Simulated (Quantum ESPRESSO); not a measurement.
# NbB2 (P6/mmm): zone-centre phonons

Which modes does NbB2 (P6/mmm) have at the zone centre?

Method: DFT LDA, scalar-relativistic, plane waves, PseudoDojo norm-conserving pseudopotentials, in Quantum ESPRESSO 7.5.

The database entry behind the starting cell differs from later determinations by our own check (an axis about 1.2 % long against later determinations), so it need not match the best structure at ambient conditions.

## (1) The structure

Symmetry: P6/mmm, No. 191, hexagonal system. The conventional cell has a = 3.086 Å, b = 3.086 Å, c = 3.306 Å, α = 90.00°, β = 90.00°, γ = 120.00°. Nearest to Nb lie 12 B at 2.43 Å. B has 3 B at 1.78 Å and 6 Nb at 2.43 Å nearest. Farther neighbours are not listed.

## (2) A probe with smearing

A cheap run with smearing and empty bands tells whether the crystal has a gap, which decides between fixed occupations and smearing later on.

The input, probe.in:

```
 &control
    calculation='scf',
    prefix='x',
    outdir='./tmp',
    pseudo_dir='./pseudo',
    tprnfor=.true.,
    tstress=.true.,
    verbosity='high',
 /
 &system
    ibrav=0,
    nat=3,
    ntyp=2,
    ecutwfc=82.0,
    occupations='smearing',
    smearing='gaussian',
    degauss=0.01,
 /
 &electrons
    conv_thr=1.0d-07,
    mixing_beta=0.7,
    electron_maxstep=100,
 /
ATOMIC_SPECIES
 Nb     92.9064  Nb.upf
 B      10.8100  B.upf
CELL_PARAMETERS angstrom
     3.086000000    0.000000000    0.000000000
    -1.543000000    2.672554396    0.000000000
     0.000000000    0.000000000    3.306000000
ATOMIC_POSITIONS crystal
 Nb     0.000000000   0.000000000   0.000000000
 B      0.333333333   0.666666667   0.500000000
 B      0.666666667   0.333333333   0.500000000
K_POINTS automatic
 6 6 6 0 0 0
```

On the command line:

```
OMP_NUM_THREADS=1 mpirun -n 4 pw.x -nk 4 -in probe.in > probe.out
```

What it wrote:

```text
[banners, grids, parts of the stress and lines that vanish by symmetry left out]
Program PWSCF v.7.5
     Message from routine setup:
     using ibrav=0 with symmetry is DISCOURAGED, use correct ibrav instead
[...]
kinetic-energy cutoff     =      82.0000  Ry
     charge density cutoff     =     328.0000  Ry
     scf convergence threshold =      1.0E-07
[...]
Exchange-correlation= SLA  PW   NOGX NOGC
                           (   1   4   0   0   0   0   0)
[...]
24 Sym. Ops., with inversion, found
[...]
(     0          1          0      )
                  (     0          0          1      )
[...]
(  0.0000000  1.0000000  0.0000000 )
                  (  0.0000000  0.0000000  1.0000000 )
[...]
(     0         -1          0      )
                  (     0          0          1      )
[...]
(    -1          0          0      )
                  (     0          0          1      )
[...]
( -0.8660254 -0.5000000  0.0000000 )
                  (  0.0000000  0.0000000  1.0000000 )
[...]
number of k points=    28  Gaussian smearing, width (Ry)=  0.0100
[...]
End of self-consistent calculation
[...]
the Fermi energy is    18.5647 ev
!    total energy              =    -136.69501834 Ry
[...]
convergence has been achieved in   8 iterations
[...]
atom    1 type  1   force =     0.00000000   -0.00000000    0.00000000
     atom    2 type  2   force =     0.00000000    0.00000000    0.00000000
     atom    3 type  2   force =     0.00000000    0.00000000    0.00000000
[...]
Total force =     0.000000     Total SCF correction =     0.000000
[...]
total   stress  (Ry/bohr**3)                   (kbar)     P=      -45.34
[...]
XML data file, charge density, pseudopotentials, collected wavefunctions

   JOB DONE.
```

Elapsed: 3.6 s, on 4 MPI ranks of Arm Neoverse V2, shared host; 14 s of CPU time.

Read from the output:

- volume per atom: 9.089 Å³
- pressure: -4.533 GPa
- gap on the k-mesh: 0 eV

No gap opens on this mesh, so smearing is kept; the start stands at -4.5 GPa.

## (3) Relaxation

The relaxation runs at a cutoff a fifth above that of the response, since stress converges more slowly with the basis than frequencies do. Forces and stress are brought to rest with tight thresholds.

The input, relax.in:

```
 &control
    calculation='vc-relax',
    prefix='x',
    outdir='./tmp',
    pseudo_dir='./pseudo',
    tprnfor=.true.,
    tstress=.true.,
    forc_conv_thr=2.0d-05,
    etot_conv_thr=1.0d-07,
    nstep=40,
 /
 &system
    ibrav=0,
    nat=3,
    ntyp=2,
    ecutwfc=98,
    occupations='smearing',
    smearing='mv',
    degauss=0.02,
 /
 &electrons
    conv_thr=1.0d-11,
    mixing_beta=0.7,
    electron_maxstep=100,
 /
 &ions
 /
 &cell
    press_conv_thr=0.2,
 /
ATOMIC_SPECIES
 Nb     92.9064  Nb.upf
 B      10.8100  B.upf
CELL_PARAMETERS angstrom
     3.086000000    0.000000000    0.000000000
    -1.543000000    2.672554396    0.000000000
     0.000000000    0.000000000    3.306000000
ATOMIC_POSITIONS crystal
 Nb     0.000000000   0.000000000   0.000000000
 B      0.333333333   0.666666667   0.500000000
 B      0.666666667   0.333333333   0.500000000
K_POINTS automatic
 15 15 12 0 0 0
```

On the command line:

```
OMP_NUM_THREADS=1 mpirun -n 4 pw.x -nk 4 -in relax.in > relax.out
```

What it wrote:

```text
[banners, grids, parts of the stress and lines that vanish by symmetry left out]
[banner, memory and clock lines left out]
Program PWSCF v.7.5

[...]
kinetic-energy cutoff     =      98.0000  Ry
     charge density cutoff     =     392.0000  Ry
     scf convergence threshold =      1.0E-11
[...]
energy convergence thresh.=      1.0E-07
     force convergence thresh. =      2.0E-05
     press convergence thresh. =      2.0E-01
     Exchange-correlation= SLA  PW   NOGX NOGC
                           (   1   4   0   0   0   0   0)
[...]
24 Sym. Ops., with inversion, found
[...]
number of k points=   189  Marzari-Vanderbilt smearing, width (Ry)=  0.0200
[...]
End of self-consistent calculation
[...]
the Fermi energy is    18.6423 ev
!    total energy              =    -136.69586276 Ry
[...]
convergence has been achieved in  11 iterations
[...]
atom    1 type  1   force =     0.00000000    0.00000000    0.00000000
     atom    2 type  2   force =    -0.00000000   -0.00000000   -0.00000000
     atom    3 type  2   force =     0.00000000    0.00000000   -0.00000000
     Total force =     0.000000     Total SCF correction =     0.000000
[...]
total   stress  (Ry/bohr**3)                   (kbar)     P=      -47.15
[...]
number of bfgs steps    =   0
[...]
CELL_PARAMETERS (angstrom)
[...]
ATOMIC_POSITIONS (crystal)
Nb               0.0000000000        0.0000000000        0.0000000000
B                0.3333333330        0.6666666670        0.5000000000
B                0.6666666670        0.3333333330        0.5000000000
[...]
New effective cutoffs (rho, wfc):  398.37   99.85
[...]
End of self-consistent calculation
[...]
the Fermi energy is    19.1346 ev
!    total energy              =    -136.69620347 Ry
[...]
convergence has been achieved in   7 iterations
[...]
atom    1 type  1   force =     0.00000000    0.00000000   -0.00000000
     atom    2 type  2   force =    -0.00000000   -0.00000000    0.00000000
     atom    3 type  2   force =     0.00000000    0.00000000    0.00000000
     Total force =     0.000000     Total SCF correction =     0.000000
[...]
total   stress  (Ry/bohr**3)                   (kbar)     P=       27.08
[...]
number of bfgs steps    =   1
[...]
CELL_PARAMETERS (angstrom)
[...]
ATOMIC_POSITIONS (crystal)
Nb               0.0000000000        0.0000000000        0.0000000000
[...]
New effective cutoffs (rho, wfc):  396.56   99.46
[...]
End of self-consistent calculation
[...]
the Fermi energy is    18.9631 ev
!    total energy              =    -136.69635266 Ry
[...]
convergence has been achieved in   8 iterations
[...]
atom    1 type  1   force =     0.00000000    0.00000000    0.00000000
     atom    2 type  2   force =     0.00000000    0.00000000    0.00000000
     atom    3 type  2   force =    -0.00000000    0.00000000    0.00000000
     Total force =     0.000000     Total SCF correction =     0.000000
[...]
total   stress  (Ry/bohr**3)                   (kbar)     P=       -0.27
[...]
number of bfgs steps    =   2
[...]
CELL_PARAMETERS (angstrom)
[...]
ATOMIC_POSITIONS (crystal)
[...]
New effective cutoffs (rho, wfc):  396.94   99.61
[...]
End of self-consistent calculation
[...]
the Fermi energy is    18.9658 ev
!    total energy              =    -136.69635668 Ry
[...]
convergence has been achieved in   6 iterations
[...]
atom    1 type  1   force =     0.00000000    0.00000000    0.00000000
     atom    2 type  2   force =     0.00000000    0.00000000    0.00000000
     atom    3 type  2   force =    -0.00000000   -0.00000000    0.00000000
     Total force =     0.000000     Total SCF correction =     0.000000
[...]
total   stress  (Ry/bohr**3)                   (kbar)     P=       -0.29
[...]
number of bfgs steps    =   3
[...]
CELL_PARAMETERS (angstrom)
[...]
ATOMIC_POSITIONS (crystal)
[...]
New effective cutoffs (rho, wfc):  397.30   99.75
[...]
End of self-consistent calculation
[...]
the Fermi energy is    18.9703 ev
!    total energy              =    -136.69635785 Ry
[...]
convergence has been achieved in   6 iterations
[...]
atom    1 type  1   force =     0.00000000    0.00000000    0.00000000
     atom    2 type  2   force =     0.00000000   -0.00000000   -0.00000000
     atom    3 type  2   force =    -0.00000000    0.00000000    0.00000000
     Total force =     0.000000     Total SCF correction =     0.000000
[...]
total   stress  (Ry/bohr**3)                   (kbar)     P=       -0.00
[...]
number of bfgs steps    =   4
[...]
small trust_radius: resetting bfgs history
[...]
CELL_PARAMETERS (angstrom)
[...]
ATOMIC_POSITIONS (crystal)
[...]
New effective cutoffs (rho, wfc):  397.30   99.75
[...]
End of self-consistent calculation
[...]
the Fermi energy is    18.9703 ev
!    total energy              =    -136.69635785 Ry
[...]
convergence has been achieved in   3 iterations
[...]
atom    1 type  1   force =    -0.00000000    0.00000000    0.00000000
     atom    2 type  2   force =    -0.00000000   -0.00000000   -0.00000000
     atom    3 type  2   force =     0.00000000    0.00000000   -0.00000000
     Total force =     0.000000     Total SCF correction =     0.000000
[...]
total   stress  (Ry/bohr**3)                   (kbar)     P=        0.00
[...]
bfgs converged in   6 scf cycles and   5 bfgs steps
[...]
End of BFGS Geometry Optimization
     Final enthalpy           =    -136.6963578457 Ry
     File ./tmp/x.bfgs deleted, as requested
[...]
CELL_PARAMETERS (angstrom)
[...]
ATOMIC_POSITIONS (crystal)
[...]
B                0.3333333330        0.6666666670        0.5000000000
B                0.6666666670        0.3333333330        0.5000000000
[...]
Final scf calculation at the relaxed structure.
[...]
kinetic-energy cutoff     =      98.0000  Ry
     charge density cutoff     =     392.0000  Ry
     scf convergence threshold =      1.0E-13
[...]
press convergence thresh. =      2.0E-01
     Exchange-correlation= SLA  PW   NOGX NOGC
                           (   1   4   0   0   0   0   0)
[...]
24 Sym. Ops., with inversion, found
[...]
number of k points=   189  Marzari-Vanderbilt smearing, width (Ry)=  0.0200
[...]
c_bands:  1 eigenvalues not converged
     c_bands:  1 eigenvalues not converged
     c_bands:  1 eigenvalues not converged
     c_bands:  1 eigenvalues not converged
[...]
c_bands:  1 eigenvalues not converged
     c_bands:  1 eigenvalues not converged
[...]
End of self-consistent calculation
[...]
the Fermi energy is    18.9703 ev
!    total energy              =    -136.69635534 Ry
[...]
convergence has been achieved in  15 iterations
[...]
atom    1 type  1   force =    -0.00000000    0.00000000    0.00000000
     atom    2 type  2   force =    -0.00000000    0.00000000    0.00000000
     atom    3 type  2   force =     0.00000000   -0.00000000    0.00000000
     Total force =     0.000000     Total SCF correction =     0.000000
[...]
total   stress  (Ry/bohr**3)                   (kbar)     P=        0.01
[...]
XML data file, charge density, pseudopotentials, collected wavefunctions
```

Wall time 2.5 min (4 MPI ranks); 10 min of CPU time.

Relaxation path:

```
step  energy less that of the first step (eV)  largest force (eV/Å)  pressure (GPa)  volume (Å³)
   1                                   0.0000                0.0000           -4.71        27.27
   2                                  -0.0046                0.0000            2.71        26.62
   3                                  -0.0067                0.0000           -0.03        26.84
   4                                  -0.0067                0.0000           -0.03        26.84
   5                                  -0.0067                0.0000            0.00        26.84
   6                                  -0.0067                0.0000            0.00        26.84
   7                                  -0.0067                0.0000            0.00        26.84
```

```csv
"conventional cell, symmetrised",before,after,change
a (Å),3.086,3.075,-0.3 %
b (Å),3.086,3.075,-0.3 %
c (Å),3.306,3.277,-0.9 %
volume (Å³/atom),9.09,8.95,-1.6 %
```

The relaxed structure:

```
Nb B
1.0
     3.07529    0.00000    0.00000
    -1.53764    2.66328    0.00000
     0.00000    0.00000    3.27681
Nb B
1 2
Direct
  0.00000 0.00000 0.00000
  0.33333 0.66667 0.50000
  0.66667 0.33333 0.50000
```

The last row of the table of steps is pw.x's closing run on a basis chosen anew for the final cell, so its energy can jump.

Numbers from this step:

```
volume per atom : 8.946 Å³
pressure        : 0.001 GPa
```

The volume changes by -1.6 % from the cell with which this run began.

## (4) Ground state

Perturbation theory inherits every error of the wavefunctions, so the threshold is set near the limit of the arithmetic. Smearing stays on, as the first look found no gap above 0.3 eV.

The input, scf.in:

```
 &control
    calculation='scf',
    prefix='x',
    outdir='./tmp',
    pseudo_dir='./pseudo',
    tprnfor=.true.,
    tstress=.true.,
 /
 &system
    ibrav=0,
    nat=3,
    ntyp=2,
    ecutwfc=82.0,
    occupations='smearing',
    smearing='mv',
    degauss=0.02,
 /
 &electrons
    conv_thr=1.0d-12,
    mixing_beta=0.7,
    electron_maxstep=100,
 /
ATOMIC_SPECIES
 Nb     92.9064  Nb.upf
 B      10.8100  B.upf
CELL_PARAMETERS angstrom
     3.075286999    0.000000000    0.000000000
    -1.537643499    2.663276665    0.000000000
     0.000000000    0.000000000    3.276810180
ATOMIC_POSITIONS crystal
 Nb     0.000000000   0.000000000   0.000000000
 B      0.333333333   0.666666667   0.500000000
 B      0.666666667   0.333333333   0.500000000
K_POINTS automatic
 15 15 12 0 0 0
```

On the command line:

```
OMP_NUM_THREADS=1 mpirun -n 4 pw.x -nk 4 -in scf.in > scf.out
```

What it wrote:

```text
[banners, grids, parts of the stress and lines that vanish by symmetry left out]
[banner, memory and clock lines left out]
Program PWSCF v.7.5

[...]
kinetic-energy cutoff     =      82.0000  Ry
     charge density cutoff     =     328.0000  Ry
     scf convergence threshold =      1.0E-12
[...]
Exchange-correlation= SLA  PW   NOGX NOGC
                           (   1   4   0   0   0   0   0)
[...]
24 Sym. Ops., with inversion, found
[...]
number of k points=   189  Marzari-Vanderbilt smearing, width (Ry)=  0.0200
[...]
End of self-consistent calculation
[...]
the Fermi energy is    18.9703 ev
!    total energy              =    -136.69630733 Ry
[...]
convergence has been achieved in  13 iterations
[...]
atom    1 type  1   force =     0.00000000    0.00000000   -0.00000000
     atom    2 type  2   force =     0.00000000    0.00000000    0.00000000
     atom    3 type  2   force =    -0.00000000   -0.00000000    0.00000000
     Total force =     0.000000     Total SCF correction =     0.000000
[...]
total   stress  (Ry/bohr**3)                   (kbar)     P=       -0.49
[...]
XML data file, charge density, pseudopotentials, collected wavefunctions
```

The job ended after 27 s (4 MPI ranks).

This step gave:

| Item | Value |
| --- | --- |
| pressure | -0.04900 GPa |

The cell stands at -0.049 GPa, close enough for phonons.

[end of part 1 of 2]

[Host names and launcher messages were left out of these logs when they were recorded.]

[Logs are printed without paths, hosts, clocks, repeated set-up lines and the standing remarks that a program may print on its own settings, such as how far it seeks lower states.]

[Hosts, paths, dates, database ids (printed as entryN), source tags and the programs' standing remarks are cut or masked in the printed files.]
